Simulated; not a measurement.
## Zn_i (4-fold void) in ZnS (F-43m): charge-transition levels and formation energies

Charge states of Zn_i (4-fold void) in ZnS (F-43m), set against the band edges. Model: a cell of 54 host atoms with 1 Zn put in.

Main program and level: unnamed code; place-levels on r2SCAN runs: charge-transition levels and formation energies with image-charge correction and potential alignment at the atomic sites; PAW set soft_1.

**What experiment says.**

For ZnS, zincblende (literature value, sample not described, 19 K), “Electronic, vibrational, and thermodynamic properties of ZnS (zincblende and rocksalt structure)” (2009, arxiv:0911.5022) quotes earlier work: band gap (direct gap E0 at Gamma) 3.85 eV [literature value at 19 K; includes electron-phonon renormalization, which the paper puts …].

### 1. Set-up

The cell holds 55 atoms: 28 Zn and 27 S. Its edges and angles: a = 11.435 Å, b = 11.435 Å, c = 11.435 Å, α = 60.0°, β = 60.0°, γ = 60.0°. It derives from ZnS (space group F-43m). Nearest the centre at fractional (0.083, 0.750, 0.750): Zn55 at 0.00 Å, Zn17 at 2.33 Å, Zn13 at 2.33 Å, Zn5 at 2.33 Å, Zn35 at 2.33 Å, S52 at 2.70 Å, S48 at 2.70 Å, S54 at 2.70 Å.

The host's dielectric constants go in as inputs: 6.09 for the electrons alone, 9.21 with the ions, computed on the host (DFPT, PBEsol, on the r2SCAN cell), and a cell off the functional's own equilibrium shifts the ionic part.

The cell's shortest repeat is 11.4 Å.

### 2. What was run first

A transition level is the Fermi level at which two charge states cost the same, so each charge needs its own total energy, at its own relaxed structure.

Each atom starts 0.05 Å or so off its site in a random direction: a symmetric start keeps its symmetry, and would miss off-centre moves and Jahn–Teller distortions. Forces are taken at one point at (¼, ¼, ¼). The cell holds 1 electron more than the neutral one, with a uniform background that keeps it neutral on the whole. The electron count is odd, so at least one spin is unpaired; this run locks the moment at 1 μB.

The sampling was tested on the host first: at the k-points planned (1x1x1 shifted 0.25 0.25 0.25) its energy lies 0.049 eV an atom from the dense-mesh value, so the final energies take a denser sampling.

One state's input; the others differ in charge, spin, start and seed, and in occupations where the table says so.

File qm1_M1.relax/input.yaml:

```yaml
crystal:
  lattice:
    - [0.0, 8.08548368, 8.08548368]
    - [8.08548368, 0.0, 8.08548368]
    - [8.08548368, 8.08548368, 0.0]
  atoms:
    - { symbol: Zn, position: [0.0, 0.0, 0.0] }
    - { symbol: S, position: [0.25, 0.25, 0.25] }
    - { symbol: Zn, position: [0.0, 0.0, 0.33333333] }
[... 1 atom line left out ...]
    - { symbol: Zn, position: [0.0, 0.0, 0.66666667] }
[... 1 atom line left out ...]
    - { symbol: Zn, position: [0.0, 0.33333333, 0.0] }
[... 2 atom lines left out ...]
    - { symbol: S, position: [0.25, 0.58333333, 0.58333333] }
[... 1 atom line left out ...]
    - { symbol: S, position: [0.25, 0.58333333, 0.91666667] }
    - { symbol: Zn, position: [0.0, 0.66666667, 0.0] }
[... 2 atom lines left out ...]
    - { symbol: S, position: [0.25, 0.91666667, 0.58333333] }
    - { symbol: Zn, position: [0.0, 0.66666667, 0.66666667] }
[... 3 atom lines left out ...]
    - { symbol: Zn, position: [0.33333333, 0.0, 0.33333333] }
[... 7 atom lines left out ...]
    - { symbol: Zn, position: [0.33333333, 0.33333333, 0.66666667] }
[... 3 atom lines left out ...]
    - { symbol: Zn, position: [0.33333333, 0.66666667, 0.33333333] }
[... 1 atom line left out ...]
    - { symbol: Zn, position: [0.33333333, 0.66666667, 0.66666667] }
[... 1 atom line left out ...]
    - { symbol: Zn, position: [0.66666667, 0.0, 0.0] }
[... 3 atom lines left out ...]
    - { symbol: Zn, position: [0.66666667, 0.0, 0.66666667] }
[... 6 atom lines left out ...]
    - { symbol: S, position: [0.91666667, 0.58333333, 0.91666667] }
    - { symbol: Zn, position: [0.66666667, 0.66666667, 0.0] }
[... 2 atom lines left out ...]
    - { symbol: S, position: [0.91666667, 0.91666667, 0.58333333] }
[... 1 atom line left out ...]
    - { symbol: S, position: [0.91666667, 0.91666667, 0.91666667] }
    - { symbol: Zn, position: [0.083333, 0.75, 0.75] }
  host:
    repeats: [3, 3, 3]
    atoms:
      - { symbol: Zn, position: [0.0, 0.0, 0.0] }
      - { symbol: S, position: [0.75, 0.75, 0.75] }
total_charge: -1
basis:
  ecutwfc: 500
  xc_grid: 2
hamiltonian:
  xc: r2scan
  pseudopotentials: { kind: paw, paw: { folder: soft_1 } }
kpoints:
  mp_grid: { grid: [1, 1, 1], shift: [0.25, 0.25, 0.25] }
magnetization:
  spin_polarized: true
  initial_magnetization: 1
  spin_locking: { lock_magnetization: hard }
scf:
  occupations: { method: fixed }
  max_iter: 60
output:
  forces: true
  charged_corrections:
    epsilon: 6.09
    static_epsilon: 9.21
    defect_position: [0.083333, 0.75, 0.75]
relax:
  f_tol: 0.02
  max_steps: 80
  random_displacement: { amplitude: 0.05, seed: 4691 }
checkpoint:
  write: "../qm1_M1.relax.run"
  compress: false
  write_wavefunctions: true
  write_every: 100000
```

The run is started by

```bash
> dft run input.yaml --threads 8 --pin off --max-ram 15073MiB --backend cpu --events-out ev --progress --plain --runs-dir out
```

The relaxed structure is kept and the sampling changed to a 2×2×2 shifted mesh.

The run of this state that the levels use, under r2SCAN:

File qm1_M1.point/input.yaml:

```yaml
crystal:
  checkpoint: "../qm1_M1.relax.run"
  host: checkpoint
total_charge: -1
basis:
  ecutwfc: 500
  xc_grid: 2
hamiltonian:
  xc: r2scan
  pseudopotentials: { kind: paw, paw: { folder: soft_1 } }
kpoints:
  mp_grid: { grid: [2, 2, 2], shift: [0.5, 0.5, 0.5] }
magnetization:
  spin_polarized: true
  initial_magnetization: 1
  spin_locking: { lock_magnetization: hard }
scf:
  occupations: { method: fermi_dirac, width: 0.01 }
  max_iter: 60
output:
  forces: true
  eigenvalues: true
  charged_corrections:
    epsilon: 6.09
    static_epsilon: 9.21
    defect_position: [0.083333, 0.75, 0.75]
  eigenstates: { localisation: true }
  populations: true
  efg: {}
checkpoint:
  read: "../qm1_M1.relax.run"
  write: "../qm1_M1.point.run"
  compress: false
  write_wavefunctions: false
  write_every: 100000
```

Relaxations under r2SCAN at one point at (¼, ¼, ¼); times on 8 threads of Arm Neoverse V2, shared host:

| charge | moment (μB) | occupations | outcome | steps | largest displacement against the far atoms (Å) | time |
| --- | --- | --- | --- | --- | --- | --- |
| −1 | 1 | fixed | converged | 7 | 0.22 | 3.4 min |
| 0 | 0 | fixed | converged | 10 | 0.19 | 2.2 min |
| +1 | 1 | fixed | converged | 8 | 0.23 | 4.2 min |
| +2 | 0 | fixed | converged | 6 | 0.26 | 83 s |

Single points under r2SCAN at a 2×2×2 shifted mesh; times on 8 threads of Arm Neoverse V2, shared host:

| charge | moment (μB) | occupations | outcome | time |
| --- | --- | --- | --- | --- |
| −1 | 1 | fermi-dirac | converged | 3.2 min |
| 0 | 0 | fermi-dirac | converged | 81 s |
| +1 | 1 | fermi-dirac | converged | 3.9 min |
| +2 | 0 | fermi-dirac | converged | 80 s |

Distances (Å) from Zn55 to the nearest atoms after relaxation with r2SCAN:

| charge | moment (μB) | 1. | 2. | 3. | 4. | 5. | 6. |
| --- | --- | --- | --- | --- | --- | --- | --- |
| −1 | 1 | Zn 2.38 | Zn 2.47 | Zn 2.47 | Zn 2.47 | S 2.62 | S 2.63 |
| 0 | 0 | Zn 2.43 | Zn 2.45 | Zn 2.45 | Zn 2.45 | S 2.65 | S 2.70 |
| +1 | 1 | Zn 2.49 | Zn 2.50 | Zn 2.50 | Zn 2.55 | S 2.60 | S 2.61 |
| +2 | 0 | Zn 2.56 | Zn 2.56 | Zn 2.56 | Zn 2.57 | S 2.62 | S 2.63 |

### 3. place-levels, r2SCAN

A charged cell interacts with its images and the background, and its potential has another zero than the host's. place-levels removes the first by a point-charge model, screened by the static dielectric constant since the ions have relaxed around the charge, and the second by comparing potentials at atoms far from the defect.

The host is a run of the defect-free crystal in the same cutoffs, grids and k-points, so that basis and sampling errors cancel in part in the differences. The host is run in a cell of 2 atoms on a matching mesh. Its band edges are searched through the zone by a band path, so the gap is smaller than, or equal to, that on the mesh. Chemical potentials are energies per atom of Zn (hcp), run with the same functional and cutoff.

File levels.point.yaml:

```yaml
host:
  run: host.point.run
states: [qm1_M1.point.run, q0.point.run, qp1_M1.point.run, qp2.point.run]
geometry_from:
  qm1_M1.point.run: qm1_M1.relax.run
  q0.point.run: q0.relax.run
  qp1_M1.point.run: qp1_M1.relax.run
  qp2.point.run: qp2.relax.run
  host.point.run: host.relax.run
chemical_potentials:
  Zn:
    energy: -3325.676395
    dataset: "<sha256 of the dataset>"
epsilon: 6.09
static_epsilon: 9.21
vertical:
  - { from: qm1_M1.point.run, to: qm1_M1.point_neutral.run }
  - { from: qp1_M1.point.run, to: qp1_M1.point_neutral.run }
  - { from: qp2.point.run, to: qp2.point_neutral.run }
```

The run is started by

```bash
> dft place-levels levels.point.yaml -- --threads 8 --pin off --max-ram 15073MiB
```

Numbers of over 12 decimals in the logs are rounded to 6 here.

The program printed:

```text
[... repeated set-up lines and file paths are left out, and long positions are rounded to six places ...]
(+2/+1) 1.567 eV above the valence edge, 1.129 eV under the conduction edge
(+1/0) 2.110 eV above the valence edge, 0.586 eV under the conduction edge
(0/-1) 2.696 eV above the valence edge (+3.791 eV without the band-filling correction), 0.000 eV under the conduction edge
formation energy of charge +2: +0.310 eV with the Fermi level at the valence edge
formation energy of charge +1: +1.877 eV with the Fermi level at the valence edge
formation energy of charge 0: +3.987 eV with the Fermi level at the valence edge
formation energy of charge -1: +6.682 eV with the Fermi level at the valence edge
vertical -1 to 0: no energy, since no alignment is typed
  the change from vertical[0].from (qm1_M1.point.run) to vertical[0].to (qm1_M1.point_neutral.run): by its potential at epsilon 6.09 it stands at 0.074 0.746 0.744, with an rms radius of about 4.8 Å (2.8 2.8 2.8 Å across the planes of the cell's vectors); [...]
vertical +1 to 0: no energy, since no alignment is typed
  the change from vertical[1].from (qp1_M1.point.run) to vertical[1].to (qp1_M1.point_neutral.run): by its potential at epsilon 6.09 it stands at 0.086 0.752 0.753, with an rms radius of about 2.9 Å (1.7 1.7 1.7 Å across the planes of the cell's vectors); [...]
vertical +2 to 0: no energy, since no alignment is typed
  the change from vertical[2].from (qp2.point.run) to vertical[2].to (qp2.point_neutral.run): by its potential at epsilon 6.09 it stands at 0.080 0.746 0.748, with an rms radius of about 3.1 Å (1.8 1.8 1.8 Å across the planes of the cell's vectors); [...]
  edges by r2scan, gap 2.696 eV; the host is sampled to repeats of 22.87 Å
  the defect's cells are sampled to repeats of 22.87 Å, like sampling
  charge +2: -117639.7577 eV with its correction of +1.199 eV, at epsilon 9.21, aligned at sites: +0.1560 eV, mean over 24 atomic sites at or beyond 5.72 Å from the defect at [0.0833, 0.7500, 0.7500], with +0.000000 for the charge's moments and without [...]
  charge +1: -117632.5989 eV with its correction of +0.391 eV, at epsilon 9.21, aligned at sites: +0.1690 eV, mean over 24 atomic sites at or beyond 5.72 Å from the defect at [0.0833, 0.7500, 0.7500], with +0.000000 for the charge's moments and without [...]
  charge 0: +0.000 eV for its dipole among its images, +0.000 omitted
  charge -1: -117615.5138 eV with its correction of -0.010 eV, at epsilon 9.21, aligned at sites: +0.2318 eV, mean over 24 atomic sites at or beyond 5.72 Å from the defect at [0.0833, 0.7500, 0.7500], with +0.000000 for the charge's moments and without [...]
  states[0] (qm1_M1.point.run): levels filled in part (TS 0.005 eV): its energy is of no whole electron's
  of states[3] (qp2.point.run): it parts from the run at its places by a charge that spreads by about 1.8 Å along one vector (1.6 Å or more is wide), by its potential at epsilon 6.09, taken for that of held ions (one typed too small widens it), where the cell [...]
  of states[2] (qp1_M1.point.run): it parts from the run at its places by a charge that spreads by about 1.7 Å along one vector (1.6 Å or more is wide), by its potential at epsilon 6.09, taken for that of held ions (one typed too small widens it), where the [...]
  of states[1] (q0.point.run): its alignment with the host at atomic sites is doubtful: the mean over the far sites moves by -0.0601 eV from their farther parts to their nearer, more than 0.05 eV. [...]
  of states[0] (qm1_M1.point.run): it parts from the run at its places by a charge that spreads by about 2.8 Å along one vector (1.6 Å or more is wide), by its potential at epsilon 6.09, taken for that of held ions (one typed too small widens it), where the [...]
  vertical[0].from (qm1_M1.point.run): levels filled in part (TS 0.005 eV): its energy is of no whole electron's
  of vertical[0].from (qm1_M1.point.run): its moments are held at its close (magnetization.spin_locking), by a field of 0.276 eV a Bohr magneton, and its energy and levels are of the state that this holds: a run that lets them go can end lower; [...]
  of vertical[1].from (qp1_M1.point.run): stability_check_not_made; [...]
  of vertical[2].from (qp2.point.run): it parts from the run at its places by a charge that spreads by about 1.8 Å along one vector (1.6 Å or more is wide), by its potential at epsilon 6.09, taken for that of held ions (one typed too small widens it), where [...]
```

Wall time 0.36 s (8 threads of Arm Neoverse V2, shared host).

(Part 1 of 2 ends here.)

[Logs are printed without paths, hosts, clocks, repeated set-up lines and the standing remarks that a program may print on its own settings, such as how far it seeks lower states.]

[Hosts, paths, dates, database ids (printed as entryN), source tags and the programs' standing remarks are cut or masked in the printed files.]

[Where a table of states has a column of steps, it counts the stored structures, which are thinned; the runs took as many ionic steps or more.]

[A defect's name tells the site on which it was built; relaxed atoms can leave that site.]

[For some hosts the program warned that the k-mesh of the response run may be too coarse for force constants and the static dielectric constant; such warnings are not shown here.]
